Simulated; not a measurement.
# Moving the knobs of a GW run on WS2 (P3m1)

Aim: change settings of a G0W0 run on WS2 (P3m1) and see what moves.

Program: an electronic-structure code. Level of theory: G0W0 on LDA, plane waves, norm-conserving pseudopotentials. Results are calculated unless marked as measured.

**1. Starting point**

It takes space group P3m1 (No. 156, trigonal). Conventional cell: a = 3.183 Å, b = 3.183 Å, c = 28.532 Å, α = 90.00°, β = 90.00°, γ = 120.00°. Nearest to W lie 6 S at 2.41 Å. Nearest to S lie 3 W at 2.41 Å. Nearest to S lie 3 W at 2.41 Å. Farther neighbours and most contacts between anions are not listed.

As a file:

```cif
data_structure
_symmetry_space_group_name_H-M 'P 1'
_symmetry_Int_Tables_number 1
_cell_length_a 3.1830
_cell_length_b 3.1830
_cell_length_c 28.5322
_cell_angle_alpha 90.000
_cell_angle_beta 90.000
_cell_angle_gamma 120.000
_cell_volume 250.34
loop_
_atom_site_label
_atom_site_type_symbol
_atom_site_fract_x
_atom_site_fract_y
_atom_site_fract_z
_atom_site_occupancy
W1 W 0.66667 0.33333 0.65929 1
W2 W 0.33333 0.66667 0.88553 1
W3 W 0.33333 0.66667 0.43436 1
S4 S 0.66667 0.33333 0.94019 1
S5 S 0.66667 0.33333 0.48903 1
S6 S 0.33333 0.66667 0.71395 1
S7 S 0.66667 0.33333 0.83085 1
S8 S 0.66667 0.33333 0.37971 1
S9 S 0.33333 0.66667 0.60463 1
```

The cell and positions are those that the Materials Project relaxed with its own functionals (PBE, PBE+U or r2SCAN), kept fixed. This is not the form that WS2 usually takes at ambient conditions. Spin-orbit coupling is left out unless a step names it.

**2. The base run: 6×6×1 mesh, 568 empty bands, screening to 100 eV, norm-conserving files**

G0W0 replaces the xc potential by the self-energy, built once from these orbitals. Only a window of levels is corrected, while the sums run over the empty bands that the input names. This step takes norm-conserving files.

input.yaml reads:

```yaml
crystal:
  lattice:
    - [3.1829541699, 0.0, 0.0]
    - [-1.591477085, 2.7565191702, 0.0]
    - [0.0, 0.0, 28.53221786]
  atoms:
    - { symbol: W, position: [0.66666667, 0.33333333, 0.65928643] }
    - { symbol: W, position: [0.33333333, 0.66666667, 0.88553378] }
    - { symbol: W, position: [0.33333333, 0.66666667, 0.43436168] }
    - { symbol: S, position: [0.66666667, 0.33333333, 0.94018573] }
    - { symbol: S, position: [0.66666667, 0.33333333, 0.48903042] }
    - { symbol: S, position: [0.33333333, 0.66666667, 0.71395221] }
    - { symbol: S, position: [0.66666667, 0.33333333, 0.83084828] }
    - { symbol: S, position: [0.66666667, 0.33333333, 0.37971025] }
    - { symbol: S, position: [0.33333333, 0.66666667, 0.60462521] }
kpoints:
  mp_grid: { grid: [6, 6, 1] }
hamiltonian:
  xc: lda
  pseudopotentials: { kind: nc }
scf:
  occupations: { method: fixed }
gw:
  n_empty_bands: 568
  ecut_chi: 100
  qp_bands: [v3, c3]
  qp_kpoints: band_edges
  screening: { model: contour_deformation }
```

Run with:

```bash
> dft run input.yaml --threads 2 --pin off --max-ram 92160MiB --backend cuda --events-out ev --progress --plain --runs-dir out --devices 1 --max-vram 13GiB
```

What it wrote:

```text
GPUs: using 1 of 1 available (devices: 1).
Engine: dft, x86_64-unknown-linux-gnu
Pseudopotentials: kind: nc
Pseudopotential: W, nc, valence charge 14, recommended cutoff 952.398519 eV (normal), W.nc.paw (PseudoDojo's, or run here from an input of PseudoDojo's: the run reads no file of this project's for it)
Pseudopotential: S, nc, valence charge 6, recommended cutoff 734.707429 eV (normal), S.nc.paw (PseudoDojo's, or run here from an input of PseudoDojo's: the run reads no file of this project's for it)
Functional definition: SPW92
  exchange = slater_x
  correlation = pw_c
device memory: the entry about to start is reckoned to put 3.9 GiB on a device that reports 48.3 GiB free (of which the cap on the GPU budget leaves the run 13.0 GiB)
GPU FFT provider: cuFFT
GPU libraries: cuBLAS 13.8.2, cuFFT 12.4.0, cuSOLVER 12.3.4
Crystal: 9 atoms, lattice volume = 250.338 Å³
Basis set: ecut = 952.398519 eV, 16499 PW (Γ)
Bands: 48, of which v1, the nominal top of the filled ones, is band 39 counted from 1 (38 counted from 0)
Symmetry: 6 space group operations
Space group: P3m1 (ITA 156), of the structure as read, at distance tolerance 6.3e-5 Å
k-points: 7 of 36 (time reversal used)
Non-local potential: W, projectors of the file, l = 0: 2, l = 1: 2, l = 2: 2, l = 3: 2
Non-local potential: S, projectors of the file, l = 0: 2, l = 1: 2, l = 2: 2
Initial density: superposition of atomic densities (neutral atoms: chi_scale 0, normalization atom)
Initial wavefunctions: pseudopotential atomic-orbital guess
GPU buffer pool allocated for 373248 grid points (all kernels)
GPU transforms: local potential and band sums: pruned to the plane-wave sphere, on 36×36×288
Functional: x = slater, c = lda
SCF iter   1: F=—  HF=-8012.872648 eV  |F-HF|=—  |Δ(HF+E_count)|=         —  Δρ=3.70e-2  dr2=3.81e0  ethr=3.10e-3  ⟨swp⟩=5.3  Hψ=1497  notcnv=0  defer=34
preconditioner: auto → Resta (q_TF=auto, 2.246 Å⁻¹)  ε∞=5.0  [insulator: Δε(μ)=1.230 eV  Ē_g=8.629 eV  n_scr=20 (ndim 8)  ℏωp=17.2 eV  f_vac=0.326  ε∞_Penn≈5.0  vacuum switching on, ρ_ref=5.4e-3 e/Å³]
SCF iter   2: F=—  HF=-8011.840029 eV  |F-HF|=—  |Δ(HF+E_count)|=    1.03e0  Δρ=1.64e-2  dr2=9.89e-1  ethr=3.10e-3  ⟨swp⟩=3.1  Hψ=609  notcnv=0  defer=32
SCF iter   3: F=—  HF=-8011.626089 eV  |F-HF|=—  |Δ(HF+E_count)|=   2.14e-1  Δρ=7.67e-3  dr2=1.69e-1  ethr=1.27e-3  ⟨swp⟩=2.7  Hψ=481  notcnv=0  defer=41
SCF iter   4: F=—  HF=-8011.586918 eV  |F-HF|=—  |Δ(HF+E_count)|=   3.92e-2  Δρ=1.85e-3  dr2=1.28e-2  ethr=2.17e-4  ⟨swp⟩=3.4  Hψ=651  notcnv=0  defer=45
SCF iter   5: F=—  HF=-8011.585650 eV  |F-HF|=—  |Δ(HF+E_count)|=   1.27e-3  Δρ=3.93e-4  dr2=7.86e-4  ethr=1.64e-5  ⟨swp⟩=2.9  Hψ=560  notcnv=0  defer=49
[...]
Harris-Foulkes:  -8011.585822 eV  (|F-HF|=5.72e-9)
Internal energy: -8011.585822 eV  (E = F + TS)
E sigma→0 (E₀):  -8011.585822 eV
Fermi energy:    5.185001 eV
--- Per-component energies (eV) ---
  E_band       = -1051.446048
  E_kinetic    = 2293.625734
  E_local      = -43211.190630  (includes V_loc(G=0)·N_el)
  E_nonlocal   = 1286.799747
  E_hartree    = 20005.779449
  E_xc         = -1863.325666
  E_vxc        = -1432.228934  (∫ρ·V_xc dr)
  E_ewald      = 13476.725544
  E_smearing   = -0.000000  (= −TS)
  E_closure    = 0.000000  (closes the sum)
  Σ components = -8011.585822   (vs F -8011.585822, Δ=0.00e0)
--- Band table (eV; the first three rows and the last of 7) ---
  k-point 0: bands = [... 35 lower, 3.2871, 4.4589, 4.8739, 5.1850, 7.6078, 7.6078, 7.6125, 7.6125, ... 5 higher]
  k-point 1: bands = [... 35 lower, 3.6675, 4.2820, 4.4473, 4.5396, 6.9589, 7.1348, 7.3493, 7.4245, ... 5 higher]
  k-point 2: bands = [... 35 lower, 3.1420, 3.4731, 3.5528, 3.6078, 7.1007, 7.2456, 7.2814, 7.3130, ... 5 higher]
  k-point 6: bands = [... 35 lower, 2.4631, 4.6645, 4.7127, 4.7580, 6.4910, 6.4927, 6.4941, 7.7074, ... 5 higher]
--- G₀W₀: contour deformation, 7 samples at zero and on the imaginary axis and 1 off it, 36 q-points, 568 empty bands' worth ---
  eigenvalues of the whole cell's RPA ε∞ on this k-mesh (on a slab, of 1 + 4πα/V) = 2.1454, 9.8689, 9.8689; static W/v taken at q = 0 is 0.207366
  gw.qp_kpoints: band_edges: 5 of 7 stored k-points solved, in 1 pass; an edge of the gap read off the rows below is read off those points alone
    valence top: of the k-points left out ik 3 came nearest to being solved in a further pass, in band 39 (counted from 1, as in the quasiparticle table): it holds the edge there only if its correction is more favourable than any solved in that band by at least 1.277 eV; those differ by 0.076 eV
    conduction bottom: of the k-points left out ik 2 came nearest to being solved in a further pass, in band 40 (counted from 1, as in the quasiparticle table): it holds the edge there only if its correction is more favourable than any solved in that band by at least 0.592 eV; those differ by 0.114 eV
    ik  band        ε_KS         Σx   Σc(E_QP)       V_xc       Z   E_QP_lin       E_QP  E_QP is
     0    37      4.4589   -17.9997     0.8600   -17.1737  0.7418     4.4929     4.4929  root
     0    38      4.8739   -18.6371     0.7481   -17.9330  0.7438     4.9178     4.9179  root
     0    39      5.1850   -19.1520     0.5748   -18.6734  0.7461     5.2811     5.2813  root
     0    40      7.6078   -13.6437    -4.2564   -18.5749  0.7474     8.2933     8.2826  root
     0    41      7.6078   -13.6437    -4.2564   -18.5749  0.7474     8.2933     8.2826  root
     0    42      7.6125   -13.6229    -4.2434   -18.5561  0.7435     8.3143     8.3022  root
     1    37      4.2820   -18.7490     1.0130   -17.7859  0.7396     4.3318     4.3319  root
     1    38      4.4473   -19.0234     0.9752   -18.0932  0.7401     4.4922     4.4923  root
[...]
6    39      4.7580   -19.0215     0.4764   -18.6857  0.7471     4.8982     4.8985  root
     6    40      6.4910   -15.6003    -3.8632   -20.1460  0.7486     7.1828     7.1734  root
     6    41      6.4927   -15.5997    -3.8488   -20.1466  0.7446     7.2014     7.1908  root
     6    42      6.4941   -15.5999    -3.8488   -20.1475  0.7445     7.2036     7.1929  root
[key lines of the parts left out:]
SCF converged after 11 iterations
Free energy (F): -8011.585822 eV
```

Wall time 2 min (1 × NVIDIA H100 80GB HBM3 (shared by 6 runs) with 2 threads of AMD EPYC 7R13 (Zen 3), shared host); peak memory 2.9 GiB; 3.1 min of CPU time.

The column dr2 measures how far the density is from self-consistency, as an energy; F and HF (Harris–Foulkes) agree once it is small.

This step gave:

| Item | Value |
| --- | --- |
| bands summed | 607 |
| RPA ε∞ on this mesh (eigenvalues) | 2.145, 9.869, 9.869 |
| plane waves in the screening matrix | 593 |
| q-points in the mesh | 36 |
| G0W0 gap on the mesh | 1.797 eV |
| k of the valence top | 0, 0, 0 |
| k of the conduction bottom | 0.1667, 0.1667, 0 |
| starting gap on the mesh | 1.306 eV |
| Z at the valence top | 0.7461 |
| Z at the conduction bottom | 0.7556 |
| least direct G0W0 gap on the computed points | 2.275 eV |

The gap on the mesh goes from 1.31 eV to 1.80 eV, a correction of +0.49 eV. Between the two edge states, bare exchange in place of the xc potential would open the gap by 4.84 eV, and correlation takes back 4.37 eV.

**3. Variant: norm-conserving files, smooth pair densities**

Edit input.yaml of step 2 so:

```diff
@@ -23,4 +23,4 @@
 gw:
-  n_empty_bands: 568
-  ecut_chi: 100
+  n_empty_bands: 406
+  ecut_chi: 80
   qp_bands: [v3, c3]
@@ -28 +28,2 @@
   screening: { model: contour_deformation }
+  pair_densities: pseudo
```

What it wrote:

```text
GPUs: using 1 of 1 available (devices: 1).
[...]
GPU FFT provider: cuFFT
GPU libraries: cuBLAS 13.8.2, cuFFT 12.4.0, cuSOLVER 12.3.4
Crystal: 9 atoms, lattice volume = 250.338 Å³
Basis set: ecut = 952.398519 eV, 16499 PW (Γ)
Bands: 48, of which v1, the nominal top of the filled ones, is band 39 counted from 1 (38 counted from 0)
[... 1 set-up line as in the run before ...]
[...]
k-points: 7 of 36 (time reversal used)
[...]
GPU buffer pool allocated for 373248 grid points (all kernels)
[...]
SCF iter   1: F=—  HF=-8012.872648 eV  |F-HF|=—  |Δ(HF+E_count)|=         —  Δρ=3.70e-2  dr2=3.81e0  ethr=3.10e-3  ⟨swp⟩=5.3  Hψ=1497  notcnv=0  defer=34
[...]
SCF iter  11: F=-8011.585822 eV  HF=-8011.585822 eV  |F-HF|=5.72e-9  |Δ(HF+E_count)|=   1.75e-8  Δρ=1.48e-6  dr2=1.18e-8  ethr=1.28e-10  ⟨swp⟩=14.4  Hψ=1508  notcnv=0
SCF 1 converged in 11 iterations: F = -8011.585822 eV  dr2 = 1.18e-8
[...]
NSCF: frozen V_eff on 7 k-points
[...]
G₀W₀ screening: q 1/7
[... further progress lines ...]
SCF converged after 11 iterations
Free energy (F): -8011.585822 eV
[...]
Internal energy: -8011.585822 eV  (E = F + TS)
E sigma→0 (E₀):  -8011.585822 eV
Fermi energy:    5.185001 eV
[...]
--- Band table (eV; the first three rows and the last of 7) ---
  k-point 0: bands = [... 35 lower, 3.2871, 4.4589, 4.8739, 5.1850, 7.6078, 7.6078, 7.6125, 7.6125, ... 5 higher]
  k-point 1: bands = [... 35 lower, 3.6675, 4.2820, 4.4473, 4.5396, 6.9589, 7.1348, 7.3493, 7.4245, ... 5 higher]
  k-point 2: bands = [... 35 lower, 3.1420, 3.4731, 3.5528, 3.6078, 7.1007, 7.2456, 7.2814, 7.3130, ... 5 higher]
  k-point 6: bands = [... 35 lower, 2.4631, 4.6645, 4.7127, 4.7580, 6.4910, 6.4927, 6.4941, 7.7074, ... 5 higher]
[...]
bands read: the sum over 445 bands ends inside a degenerate multiplet in 1 slot, whose members it reads at an even weight; the widest, k=0: bands 445 to 446 (counted from 1) at 1/2 each
[...]
0    37      4.4589   -15.3102     0.9715   -14.3698  0.7430     4.4900     4.4900  root
     0    38      4.8739   -15.7006     0.8751   -14.8348  0.7450     4.8833     4.8833  root
     0    39      5.1850   -15.9696     0.7075   -15.3206  0.7474     5.2435     5.2435  root
     0    40      7.6078   -10.4718    -4.0890   -15.1023  0.7482     8.1559     8.1493  root
     0    41      7.6078   -10.4718    -4.0890   -15.1023  0.7482     8.1559     8.1493  root
     0    42      7.6125   -10.4576    -4.0754   -15.0890  0.7442     8.1759     8.1685  root
     1    37      4.2820   -15.9086     1.1298   -14.8207  0.7407     4.3239     4.3240  root
     1    38      4.4473   -16.0746     1.1016   -14.9872  0.7412     4.4615     4.4615  root
[...]
6    39      4.7580   -15.8900     0.6045   -15.4223  0.7482     4.8945     4.8947  root
     6    40      6.4910   -11.9371    -3.7392   -16.3896  0.7504     7.2145     7.2042  root
     6    41      6.4927   -11.9361    -3.7263   -16.3899  0.7463     7.2318     7.2202  root
     6    42      6.4941   -11.9358    -3.7264   -16.3903  0.7462     7.2338     7.2222  root
```

Wall time 36 s (1 × NVIDIA H100 80GB HBM3 (shared by 6 runs) with 2 threads); peak memory 2.3 GiB; 45 s of CPU time.

The G0W0 gap on the mesh is 1.788 eV.

Against the base:

```csv
setting,base,variant
empty bands,568,406
screening cutoff (eV),100,80
pair densities,-,pseudo
```

| quantity | variant | base |
| --- | --- | --- |
| starting gap on the mesh | 1.306 | 1.306 |
| G0W0 gap on the mesh | 1.788 | 1.797 |
| least direct G0W0 gap on the computed points | 2.310 | 2.275 |
| Z at the valence top | 0.747 | 0.746 |
| Z at the conduction bottom | 0.757 | 0.756 |

**4. Outcome**

| Item | Value |
| --- | --- |
| base | 1.80 eV, 2 min |
| norm-conserving files, smooth pair densities | 1.79 eV, 36 s |

What this shows: Norm-conserving files, smooth pair densities: the gap moves by −0.01 eV and the time by a factor of 0.30. The variant differs from the base in empty bands, screening cutoff and pair densities together, so the change can't be laid to one of them. All runs here use a coarse mesh and modest cutoffs; they test settings and are not final values. The many-body steps are scalar-relativistic: spin-orbit coupling is not in them.

[Paths, hosts, dates, memory and timing lines, banners, echoed tables and standing remarks are left out of the program output.]

[Logs are printed without paths, hosts, clocks, repeated set-up lines and the standing remarks that a program may print on its own settings, such as how far it seeks lower states.]

[Runs of the session that timed out or met a known fault of the program may be left out.]

[Cells called generated may have been cut or substituted from an entry of the Crystallography Open Database or the Materials Project.]

[Hosts, paths, dates, database ids (printed as entryN), source tags and the programs' standing remarks are cut or masked in the printed files.]
